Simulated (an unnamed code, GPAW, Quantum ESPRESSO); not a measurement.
# Angle-resolved view of bilayer T-SnO2, part 4 of 6

How far below the vacuum do the levels of bilayer T-SnO2 lie, and where along the normal do they sit? Spin–orbit coupling is left out of the bands unless a step names it.

unnamed code, Quantum ESPRESSO 7.5 and GPAW 26.7.0; DFT, LDA, plane-wave PAW, default files, scalar-relativistic (the session's first sound run).

So far. Step 3 (Relaxation): Moves this large partly reflect the lattice, which isn't this functional's own: the parent crystal stands at -9.1 GPa. Step 4 (Bands by layer): The largest force component on a free atom is 0.107 eV/Å. The relaxation held a dispersion term that this run leaves out, so the two needn't agree; the term doesn't enter the levels.

### Step 7. Projected DOS and spectra

Level of this step: DFT, LDA, plane waves, ultrasoft GBRV pseudopotentials, scalar-relativistic (Quantum ESPRESSO).

projwfc.x splits the states by atom and shell, which the spectra need, since each shell has its own cross section.

Input file projwfc.in:

```
&projwfc
  prefix = 'pes'
  outdir = './tmp'
  filpdos = 'pes'
  ngauss = 0
  degauss = 0.00882
  DeltaE = 0.05
  Emin = -31.29
  Emax = 10.71
/
```

Run with:

```console
> OMP_NUM_THREADS=1 mpirun -n 4 projwfc.x -in projwfc.in > projwfc.out
```

Log:

```text
[banner, memory and clock lines left out]
Program PROJWFC v.7.5 starts

          URL

     ./tmp/pes.save/

     IMPORTANT: XC functional enforced from input :
     Exchange-correlation= PZ
                           (   1   1   0   0   0   0   0)
     Any further DFT definition will be discarded
     Please, verify this is what you really want

     Check: negative core charge=   -0.000001

     negative rho (up, down):  2.740E-04 0.000E+00

     Gaussian broadening (read from input): ngauss,degauss=   0    0.008820

     Calling projwave ....
     one sub-group per band group will be used

     linear algebra parallelized on   4 procs

  Problem Sizes
  natomwfc =           34
  nx       =           17
  nbnd     =           34
  nkstot   =           19
  npwx     =         1448
  nkb      =           88

     Atomic states used for projection
     (read from pseudopotential files):

     state #   1: atom   1 (O  ), wfc  1 (l=0 m= 1)
     state #   2: atom   1 (O  ), wfc  2 (l=1 m= 1)
     state #   3: atom   1 (O  ), wfc  2 (l=1 m= 2)
     state #   4: atom   1 (O  ), wfc  2 (l=1 m= 3)
     state #   5: atom   2 (Sn ), wfc  1 (l=2 m= 1)
     state #   6: atom   2 (Sn ), wfc  1 (l=2 m= 2)
     state #   7: atom   2 (Sn ), wfc  1 (l=2 m= 3)
     state #   8: atom   2 (Sn ), wfc  1 (l=2 m= 4)
     state #   9: atom   2 (Sn ), wfc  1 (l=2 m= 5)
     state #  10: atom   2 (Sn ), wfc  2 (l=0 m= 1)
     state #  11: atom   2 (Sn ), wfc  3 (l=1 m= 1)
     state #  12: atom   2 (Sn ), wfc  3 (l=1 m= 2)
     state #  13: atom   2 (Sn ), wfc  3 (l=1 m= 3)
     state #  14: atom   3 (O  ), wfc  1 (l=0 m= 1)
     state #  15: atom   3 (O  ), wfc  2 (l=1 m= 1)
     state #  16: atom   3 (O  ), wfc  2 (l=1 m= 2)
     state #  17: atom   3 (O  ), wfc  2 (l=1 m= 3)
     state #  18: atom   4 (O  ), wfc  1 (l=0 m= 1)
     state #  19: atom   4 (O  ), wfc  2 (l=1 m= 1)
     state #  20: atom   4 (O  ), wfc  2 (l=1 m= 2)
     state #  21: atom   4 (O  ), wfc  2 (l=1 m= 3)
     state #  22: atom   5 (Sn ), wfc  1 (l=2 m= 1)
     state #  23: atom   5 (Sn ), wfc  1 (l=2 m= 2)
     state #  24: atom   5 (Sn ), wfc  1 (l=2 m= 3)
     state #  25: atom   5 (Sn ), wfc  1 (l=2 m= 4)
     state #  26: atom   5 (Sn ), wfc  1 (l=2 m= 5)
     state #  27: atom   5 (Sn ), wfc  2 (l=0 m= 1)
     state #  28: atom   5 (Sn ), wfc  3 (l=1 m= 1)
     state #  29: atom   5 (Sn ), wfc  3 (l=1 m= 2)
     state #  30: atom   5 (Sn ), wfc  3 (l=1 m= 3)
     state #  31: atom   6 (O  ), wfc  1 (l=0 m= 1)
     state #  32: atom   6 (O  ), wfc  2 (l=1 m= 1)
     state #  33: atom   6 (O  ), wfc  2 (l=1 m= 2)
     state #  34: atom   6 (O  ), wfc  2 (l=1 m= 3)

 k =   0.0000000000  0.0000000000  0.0000000000
==== e(   1) =   -22.17793 eV ====
     psi = 0.410*[#   5]+0.410*[#  22]+0.031*[#  14]+0.031*[#  18]+0.025*[#   1]
          +0.025*[#  31]+0.023*[#  10]+0.023*[#  27]+0.005*[#  15]+0.005*[#  19]
          +0.005*[#   2]+0.005*[#  32]
    |psi|^2 = 0.999
==== e(   2) =   -22.16468 eV ====
     psi = 0.402*[#   5]+0.402*[#  22]+0.033*[#  14]+0.033*[#  18]+0.027*[#  10]
          +0.027*[#  27]+0.027*[#   1]+0.027*[#  31]+0.005*[#   2]+0.005*[#  32]
          +0.005*[#  15]+0.005*[#  19]
    |psi|^2 = 0.999
==== e(   3) =   -21.87064 eV ====
     psi = 0.201*[#   8]+0.201*[#   9]+0.201*[#  25]+0.201*[#  26]+0.044*[#   6]
          +0.044*[#   7]+0.044*[#  23]+0.044*[#  24]+0.003*[#  16]+0.003*[#  17]
          +0.003*[#  20]+0.003*[#  21]+0.002*[#   3]+0.002*[#   4]+0.002*[#  33]
          +0.002*[#  34]
    |psi|^2 = 1.000
==== e(   4) =   -21.87064 eV ====
     psi = 0.201*[#   8]+0.201*[#   9]+0.201*[#  25]+0.201*[#  26]+0.044*[#   6]
          +0.044*[#   7]+0.044*[#  23]+0.044*[#  24]+0.003*[#  16]+0.003*[#  17]
          +0.003*[#  20]+0.003*[#  21]+0.002*[#   3]+0.002*[#   4]+0.002*[#  33]
          +0.002*[#  34]
    |psi|^2 = 1.000
==== e(   5) =   -21.86749 eV ====
     psi = 0.204*[#   8]+0.204*[#   9]+0.204*[#  25]+0.204*[#  26]+0.041*[#   6]
          +0.041*[#   7]+0.041*[#  23]+0.041*[#  24]+0.002*[#  16]+0.002*[#  17]
          +0.002*[#  20]+0.002*[#  21]+0.002*[#   3]+0.002*[#   4]+0.002*[#  33]
          +0.002*[#  34]
    |psi|^2 = 1.000
==== e(   6) =   -21.86749 eV ====
     psi = 0.204*[#   8]+0.204*[#   9]+0.204*[#  25]+0.204*[#  26]+0.041*[#   6]
          +0.041*[#   7]+0.041*[#  23]+0.041*[#  24]+0.002*[#  16]+0.002*[#  17]
          +0.002*[#  20]+0.002*[#  21]+0.002*[#   3]+0.002*[#   4]+0.002*[#  33]
          +0.002*[#  34]
    |psi|^2 = 1.000
==== e(   7) =   -21.63705 eV ====
     psi = 0.204*[#   6]+0.204*[#   7]+0.204*[#  23]+0.204*[#  24]+0.046*[#   8]
          +0.046*[#   9]+0.046*[#  25]+0.046*[#  26]
    |psi|^2 = 1.000
==== e(   8) =   -21.63705 eV ====
     psi = 0.204*[#   6]+0.204*[#   7]+0.204*[#  23]+0.204*[#  24]+0.046*[#   8]
          +0.046*[#   9]+0.046*[#  25]+0.046*[#  26]
    |psi|^2 = 1.000
==== e(   9) =   -21.63563 eV ====
     psi = 0.207*[#   6]+0.207*[#   7]+0.207*[#  23]+0.207*[#  24]+0.042*[#   8]
          +0.042*[#   9]+0.042*[#  25]+0.042*[#  26]
    |psi|^2 = 1.000
==== e(  10) =   -21.63563 eV ====
     psi = 0.207*[#   6]+0.207*[#   7]+0.207*[#  23]+0.207*[#  24]+0.042*[#   8]
          +0.042*[#   9]+0.042*[#  25]+0.042*[#  26]
    |psi|^2 = 1.000
==== e(  11) =   -20.28874 eV ====
     psi = 0.190*[#  14]+0.190*[#  18]+0.120*[#  10]+0.120*[#  27]+0.092*[#   5]
          +0.092*[#  22]+0.087*[#   1]+0.087*[#  31]+0.007*[#  11]+0.007*[#  28]
          +0.003*[#   2]+0.003*[#  32]
    |psi|^2 = 0.997
==== e(  12) =   -19.84057 eV ====
     psi = 0.155*[#   1]+0.155*[#  31]+0.127*[#  14]+0.127*[#  18]+0.115*[#  10]
          +0.115*[#  27]+0.086*[#   5]+0.086*[#  22]+0.007*[#  15]+0.007*[#  19]
          +0.004*[#   2]+0.004*[#  32]+0.003*[#  11]+0.003*[#  28]
    |psi|^2 = 0.997
==== e(  13) =   -18.27339 eV ====
     psi = 0.264*[#   1]+0.264*[#  31]+0.137*[#  14]+0.137*[#  18]+0.092*[#  11]
          +0.092*[#  28]+0.004*[#  10]+0.004*[#  27]+0.002*[#   5]+0.002*[#  22]
          +0.001*[#   2]+0.001*[#  32]
    |psi|^2 = 0.998
==== e(  14) =   -17.86057 eV ====
     psi = 0.235*[#  14]+0.235*[#  18]+0.196*[#   1]+0.196*[#  31]+0.064*[#  11]
          +0.064*[#  28]+0.002*[#  15]+0.002*[#  19]
    |psi|^2 = 0.998
==== e(  15) =    -5.95584 eV ====
     psi = 0.275*[#  15]+0.275*[#  19]+0.092*[#   2]+0.092*[#  32]+0.054*[#  10]
          +0.054*[#  27]+0.045*[#   1]+0.045*[#  31]+0.016*[#  14]+0.016*[#  18]
          +0.007*[#  11]+0.007*[#  28]+0.004*[#   5]+0.004*[#  22]
    |psi|^2 = 0.986
==== e(  16) =    -5.56642 eV ====
     psi = 0.160*[#   2]+0.160*[#  32]+0.119*[#  15]+0.119*[#  19]+0.103*[#  10]
          +0.103*[#  27]+0.064*[#  14]+0.064*[#  18]+0.043*[#   1]+0.043*[#  31]
[...]
+0.020*[#  29]+0.020*[#  30]
[...]
+0.001*[#  24]
[...]
+0.001*[#  24]
[...]
+0.003*[#  14]+0.003*[#  18]
[...]
+0.001*[#  11]+0.001*[#  28]
[...]
+0.008*[#  14]+0.008*[#  18]
[...]
psi = 0.002*[#  10]+0.002*[#  27]+0.001*[#  15]+0.001*[#  19]
[...]
+0.001*[#  19]
[...]
k =   0.0000000000  0.0962250448  0.0000000000
[...]
+0.002*[#  33]+0.002*[#  34]+0.001*[#  11]+0.001*[#  28]
[...]
+0.002*[#  33]+0.002*[#  34]
[...]
+0.002*[#  34]
[...]
+0.002*[#  34]
[...]
+0.062*[#   9]+0.062*[#  25]+0.062*[#  26]
[...]
+0.062*[#   9]+0.062*[#  25]+0.062*[#  26]
[...]
+0.053*[#   9]+0.053*[#  25]+0.053*[#  26]
[...]
+0.050*[#   9]+0.050*[#  25]+0.050*[#  26]
[...]
+0.003*[#  32]
[...]
+0.004*[#  32]+0.003*[#  11]+0.003*[#  28]
[...]
+0.002*[#  19]
[...]
+0.002*[#  20]+0.002*[#  21]
[...]
+0.001*[#   5]+0.001*[#  22]
[...]
+0.001*[#  26]
[...]
+0.001*[#  26]
[...]
+0.001*[#   9]+0.001*[#  25]+0.001*[#  26]
[...]
+0.022*[#  29]+0.022*[#  30]
[...]
+0.001*[#  24]
[...]
+0.001*[#  10]+0.001*[#  27]
[...]
+0.001*[#  12]+0.001*[#  13]+0.001*[#  29]+0.001*[#  30]
[...]
+0.002*[#  12]+0.002*[#  13]+0.002*[#  29]+0.002*[#  30]
[...]
+0.002*[#   4]+0.002*[#  33]+0.002*[#  34]
[...]
+0.002*[#  21]+0.002*[#  33]+0.002*[#  34]
[...]
+0.001*[#  27]
[...]
+0.002*[#  30]
[...]
k =   0.0000000000  0.1924500897  0.0000000000
[...]
+0.003*[#  30]+0.003*[#  32]+0.002*[#  15]+0.002*[#  19]
[...]
+0.082*[#   9]+0.082*[#  25]+0.082*[#  26]
[...]
+0.079*[#   9]+0.079*[#  25]+0.079*[#  26]
[...]
+0.001*[#  23]+0.001*[#  24]+0.001*[#  25]+0.001*[#  26]
[...]
+0.004*[#  32]+0.002*[#  11]+0.002*[#  28]
[...]
+0.002*[#  12]+0.002*[#  13]+0.002*[#  29]+0.002*[#  30]
[...]
+0.005*[#  12]+0.005*[#  13]+0.005*[#  29]+0.005*[#  30]
[...]
+0.004*[#  33]+0.004*[#  34]+0.001*[#  15]+0.001*[#  19]
[...]
+0.002*[#  14]+0.002*[#  18]+0.001*[#   2]+0.001*[#  32]
[...]
k =   0.0000000000  0.2886751345  0.0000000000
[...]
+0.001*[#   8]+0.001*[#   9]+0.001*[#  25]+0.001*[#  26]
[...]
+0.002*[#  12]+0.002*[#  13]+0.002*[#  29]+0.002*[#  30]
[...]
+0.002*[#  12]+0.002*[#  13]+0.002*[#  29]+0.002*[#  30]
[...]
+0.004*[#  29]+0.004*[#  30]+0.001*[#   5]+0.001*[#  22]
[...]
k =   0.0000000000  0.3849001794  0.0000000000
[...]
k =   0.0000000000  0.4811252242  0.0000000000
[...]
k =   0.0000000000 -0.5773502691  0.0000000000
[...]
k =   0.0833333333  0.1443375673  0.0000000000
[...]
+0.002*[#  26]
[...]
+0.002*[#  27]
[...]
+0.001*[#  26]
[...]
+0.001*[#  18]
[...]
k =   0.0833333333  0.2405626121  0.0000000000
[...]
psi = 0.327*[
[... cut ...]
[...]
+0.001*[#  30]
[...]
+0.002*[#  22]
[...]
+0.008*[#  14]+0.008*[#  18]
[...]
+0.003*[#  29]+0.003*[#  30]
[...]
+0.001*[#  31]
[...]
+0.001*[#  24]
[...]
+0.002*[#  19]+0.001*[#   2]+0.001*[#  32]
[...]
+0.004*[#   1]+0.004*[#  31]+0.003*[#  14]+0.003*[#  18]
[...]
+0.004*[#  15]+0.004*[#  19]
[...]
+0.004*[#  20]+0.004*[#  21]
[...]
+0.001*[#  15]+0.001*[#  19]+0.001*[#  10]+0.001*[#  27]
[...]
+0.004*[#  14]+0.004*[#  18]+0.001*[#  10]+0.001*[#  27]
[...]
+0.002*[#   4]+0.002*[#  33]+0.002*[#  34]
[...]
+0.002*[#   1]+0.002*[#  31]
[...]
k =   0.1666666667  0.2886751345  0.0000000000
[...]
+0.001*[#  13]+0.001*[#  29]+0.001*[#  30]
[...]
+0.001*[#  20]+0.001*[#  21]
[...]
+0.002*[#   2]+0.002*[#  32]+0.001*[#  15]+0.001*[#  19]
[...]
+0.002*[#   2]+0.002*[#  32]+0.002*[#  15]+0.002*[#  19]
[...]
+0.001*[#  16]+0.001*[#  17]+0.001*[#  20]+0.001*[#  21]
[...]
+0.110*[#   9]+0.110*[#  25]+0.110*[#  26]
[...]
+0.107*[#   9]+0.107*[#  25]+0.107*[#  26]
[...]
+0.002*[#  17]+0.002*[#  20]+0.002*[#  21]
[...]
+0.004*[#  13]+0.004*[#  29]+0.004*[#  30]
    |psi|^2 = 0.998
==== e(  14) =   -17.08273 eV ====
     psi = 0.212*[#  14]+0.212*[#  18]+0.194*[#   1]+0.194*[#  31]+0.026*[#  11]
[...]
+0.004*[#  13]+0.004*[#  29]+0.004*[#  30]
    |psi|^2 = 0.998
==== e(  15) =    -7.90910 eV ====
     psi = 0.164*[#  10]+0.164*[#  27]+0.072*[#  16]+0.072*[#  17]+0.072*[#  20]
[...]
|psi|^2 = 0.995
==== e(  16) =    -7.36116 eV ====
     psi = 0.165*[#  10]+0.165*[#  27]+0.064*[#   3]+0.064*[#   4]+0.064*[#  33]
[...]
+0.001*[#  29]+0.001*[#  30]
    |psi|^2 = 0.994
==== e(  17) =    -6.29091 eV ====
     psi = 0.100*[#  15]+0.100*[#  19]+0.077*[#  16]+0.077*[#  17]+0.077*[#  20]
[...]
+0.002*[#  25]+0.002*[#  26]+0.002*[#   1]+0.002*[#  31]
    |psi|^2 = 0.994
==== e(  18) =    -5.68058 eV ====
     psi = 0.099*[#   3]+0.099*[#   4]+0.099*[#  33]+0.099*[#  34]+0.076*[#  16]
[...]
+0.034*[#  12]+0.034*[#  13]+0.034*[#  29]+0.034*[#  30]+0.025*[#   2]
          +0.025*[#  32]+0.002*[#   8]+0.002*[#   9]+0.002*[#  15]+0.002*[#  19]
          +0.002*[#  25]+0.002*[#  26]+0.001*[#  10]+0.001*[#  27]
    |psi|^2 = 0.995
==== e(  19) =    -5.28940 eV ====
     psi = 0.126*[#  15]+0.126*[#  19]+0.086*[#   2]+0.086*[#  32]+0.083*[#  16]
          +0.083*[#  17]+0.083*[#  20]+0.083*[#  21]+0.027*[#  12]+0.027*[#  13]
          +0.027*[#  29]+0.027*[#  30]+0.017*[#   1]+0.017*[#  31]+0.017*[#   3]
          +0.017*[#   4]+0.017*[#  33]+0.017*[#  34]+0.007*[#  14]+0.007*[#  18]
          +0.001*[#   5]+0.001*[#  22]
    |psi|^2 = 0.989
==== e(  20) =    -4.65460 eV ====
     psi = 0.080*[#   3]+0.080*[#   4]+0.080*[#  33]+0.080*[#  34]+0.080*[#   2]
          +0.080*[#  32]+0.068*[#  15]+0.068*[#  19]+0.043*[#  16]+0.043*[#  17]
          +0.043*[#  20]+0.043*[#  21]+0.032*[#  12]+0.032*[#  13]+0.032*[#  29]
          +0.032*[#  30]+0.020*[#  14]+0.020*[#  18]+0.013*[#   1]+0.013*[#  31]

    |psi|^2 = 0.991
==== e(  21) =    -3.64479 eV ====
     psi = 0.113*[#  16]+0.113*[#  17]+0.113*[#  20]+0.113*[#  21]+0.095*[#   3]
```

Numbers from this step:

| Quantity | Value |
| --- | --- |
| gap from the DOS mesh | 2.061 eV |
| share of occupied states in no projected shell | 0.004 of the occupied states in the window |

The DOS has structure finer than the step of the table below, so its rows give means over 2 eV, whole bins alone (the curve runs from -20.9 to 9.35 eV). Peaks (eV: height): total -19.5: 39.5, -14.9: 6.67, -0.4: 8.9; O 2p -3.6: 4.21, -1.9: 4.22, -0.4: 8.71, 0.0: 8.3; Sn 5p 7.1: 1.47, 7.7: 1.55, 8.0: 1.61, 8.7: 1.68; Sn 5s -6.9: 1.12, -6.4: 1.13, 5.1: 1.34, 5.5: 1.66; O 2s -20.4: 1.24, -17.4: 1.51, -16.7: 2.15, -14.9: 5.13.

Table of DOS by E, zero at the valence-band maximum; means over each step; values in states/eV/cell:

| E (eV) | total | O 2p | Sn 5p | Sn 5s | O 2s | Sn 4d |
| --- | --- | --- | --- | --- | --- | --- |
| -18 | 0.979 | 0.0183 | 0.133 | 0.128 | 0.602 | 0.0953 |
| -16 | 2.13 | 0.0220 | 0.316 | 0.0303 | 1.56 | 0.197 |
| -14 | 0.886 | 0.00628 | 0.0397 | 0.0176 | 0.685 | 0.136 |
| -12 | 0 | 0 | 0 | 0 | 0 | 0 |
| -10 | 0 | 0 | 0 | 0 | 0 | 0 |
| -8 | 0.185 | 0.103 | 4.6e-4 | 0.0761 | 0.00407 | 5.7e-4 |
| -6 | 1.43 | 0.792 | 0.0106 | 0.523 | 0.0918 | 0.00445 |
| -4 | 3.42 | 2.48 | 0.636 | 0.0979 | 0.164 | 0.0160 |
| -2 | 3.24 | 2.82 | 0.299 | 0.0106 | 0.0651 | 0.0198 |
| 0 | 3.72 | 3.62 | 0.0202 | 0.00511 | 0.0124 | 0.0247 |
| 2 | 0.0526 | 0.0153 | 0.00118 | 0.0263 | 0.00796 | 7.5e-5 |
| 4 | 0.722 | 0.272 | 0.0247 | 0.335 | 0.0591 | 6.8e-4 |
| 6 | 1.77 | 0.553 | 0.396 | 0.636 | 0.0872 | 0.00103 |
| 8 | 2.17 | 0.214 | 1.12 | 0.0222 | 0.149 | 7.1e-4 |

Simulated valence spectra by photon energy, shown to 13 eV, since a deeper line would dwarf them at some energies; the 100 % can be that line's tail at the edge; this run's widths, added to any smearing of the DOS itself: Gaussian 0.2 eV, Lorentzian 0.05 eV plus 0.03 an eV of depth. The intensity by binding energy, zero at the valence-band maximum; values in % of the maximum within 13 eV:

| binding energy (eV) | 21.2 eV | 60 eV | 400 eV | 1486.7 eV | 9251.7 eV |
| --- | --- | --- | --- | --- | --- |
| -1.0 | 0.809 | 1.12 | 1.56 | 3.26 | 0.867 |
| -0.5 | 2.11 | 2.42 | 2.89 | 4.55 | 1.11 |
| 0.0 | 72.2 | 71.0 | 71.8 | 63.0 | 9.53 |
| 0.5 | 97.1 | 97.1 | 97.3 | 87.4 | 11.2 |
| 1.0 | 76.6 | 77.9 | 80.9 | 83.9 | 16.0 |
| 1.5 | 37.7 | 38.1 | 41.8 | 50.8 | 17.0 |
| 2.0 | 43.0 | 42.5 | 47.8 | 60.3 | 23.5 |
| 2.5 | 29.8 | 29.6 | 34.9 | 49.7 | 21.9 |
| 3.0 | 35.0 | 34.4 | 42.0 | 63.8 | 31.1 |
| 3.5 | 43.0 | 42.0 | 53.4 | 85.8 | 45.2 |
| 4.0 | 36.5 | 36.3 | 50.4 | 89.3 | 53.6 |
| 4.5 | 30.1 | 29.9 | 42.9 | 81.7 | 56.8 |
| 5.0 | 11.0 | 11.6 | 18.9 | 41.0 | 35.1 |
| 5.5 | 7.45 | 8.51 | 15.5 | 38.1 | 39.6 |
| 6.0 | 10.5 | 11.8 | 21.5 | 55.4 | 64.9 |
| 6.5 | 14.5 | 16.0 | 28.6 | 76.7 | 98.2 |
| 7.0 | 12.8 | 14.0 | 24.0 | 66.5 | 88.8 |
| 7.5 | 1.97 | 2.97 | 5.49 | 15.8 | 14.0 |
| 8.0 | 0.679 | 1.73 | 3.48 | 10.5 | 5.40 |
| 8.5 | 0.395 | 1.54 | 3.23 | 9.96 | 3.80 |
| 9.0 | 0.272 | 1.53 | 3.31 | 10.3 | 3.31 |
| 9.5 | 0.204 | 1.60 | 3.54 | 11.1 | 3.21 |
| 10.0 | 0.161 | 1.72 | 3.88 | 12.2 | 3.30 |
| 10.5 | 0.131 | 1.89 | 4.33 | 13.7 | 3.55 |
| 11.0 | 0.110 | 2.11 | 4.93 | 15.6 | 3.93 |
| 11.5 | - | 2.39 | 5.71 | 18.0 | 4.49 |
| 12.0 | - | 2.77 | 6.78 | 21.2 | 5.28 |
| 12.5 | - | 3.29 | 8.32 | 25.8 | 6.46 |

Spectra as before, but with a recipe of its own (widths, and in some runs the light), which changes peak heights and what is resolved: Gaussian 0.2 eV, Lorentzian 0.05 eV plus 0.03 times the binding energy, unpolarised light, analyser at 45°, emission 0° from the normal, Fermi edge at 77 K; some photon energies differ too.

[end of part 4 of 6]

[Logs are printed without paths, hosts, clocks, repeated set-up lines and the standing remarks that a program may print on its own settings, such as how far it seeks lower states.]

[Hosts, paths, dates, database ids (printed as entryN), source tags and the programs' standing remarks are cut or masked in the printed files.]

[Maps of the electrostatic potential energy from the unnamed code leave out the sawtooth potential of an applied field or a dipole correction, so their vacuum need not be flat; work functions include it.]
